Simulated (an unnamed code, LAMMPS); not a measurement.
# Settings and their price: glassy 63ZnO-37GeO2 (mol %) (102 atoms)

Density of this cell: 4.60 g/cm³. The cell holds 102 atoms: 27 Zn, 16 Ge and 59 O. Cell: a = 11.178 Å, b = 11.178 Å, c = 11.178 Å, α = 90.0°, β = 90.0°, γ = 90.0°. 102 atoms (27 Zn, 16 Ge, 59 O) placed at random at 4.43 g/cm³, melted at 4000 K for 10 ps at fixed volume with the Morse and Coulomb pair potential with partial charges (Pedone, Malavasi, Menziani, Cormack and Segre, J. Phys. Chem. B 110, 11780 (2006)). Quenched from 4000 K to 300 K at 50 K/ps and fixed volume, held 10 ps at zero pressure, then minimised at fixed cell.

Geometry: as built.

Reference run: Kohn-Sham DFT, PBE, PAW (set soft_2), plane waves (unnamed code), cutoff 420 eV, Γ point, gaussian smearing of 0.05 eV.

- r.m.s. force component: 0.8335 eV/Å
- pressure: 6.397 GPa
- gap (highest filled to lowest empty level): 0.6579 eV
- SCF cycles: 10
- time: 25 s on 4 threads of Intel Xeon Platinum 8559C (Emerald Rapids), shared host

Q: Estimate how much each variant changes the results, and its time and memory.
- functional HSE06
- functional r2SCAN (500 eV)
- functional LDA
- functional PBEsol

Differences are against the plane-wave reference (Kohn-Sham DFT, PBE, PAW (set soft_2), plane waves), whose r.m.s. force component is 0.833 eV/Å. Times are for 4 threads of Intel Xeon Platinum 8559C (Emerald Rapids), shared host. The reference's time includes grids, which some other runs skip.

| run | Δ force, r.m.s. (meV/Å) | share of r.m.s. force (%) | Δ pressure (GPa) | Δ gap (eV) | cycles | time | host memory (GiB) |
| --- | --- | --- | --- | --- | --- | --- | --- |
| reference | - | - | - | - | 10 | 25 s | 2.3 |
| functional HSE06 | 200 | 24.0 | -5.01 | 1.61 | 21 | 7 min | 5.9 |
| functional r2SCAN (500 eV) | 140 | 16.8 | -5.76 | 0.448 | 12 | 46 s | 4.8 |
| functional LDA | 165 | 19.8 | -9.63 | -0.102 | 11 | 19 s | 2.2 |
| functional PBEsol | 76.1 | 9.13 | -4.85 | -0.0561 | 11 | 18 s | 2.3 |

Among the changes of functional, dispersion, potentials or spin set against this reference, functional HSE06 moves the forces most, by 200 meV/Å r.m.s. (24 %). The gap changes by +1.61 eV with HSE06. 

[Hosts, paths, dates, database ids (printed as entryN), source tags and the programs' standing remarks are cut or masked in the printed files.]
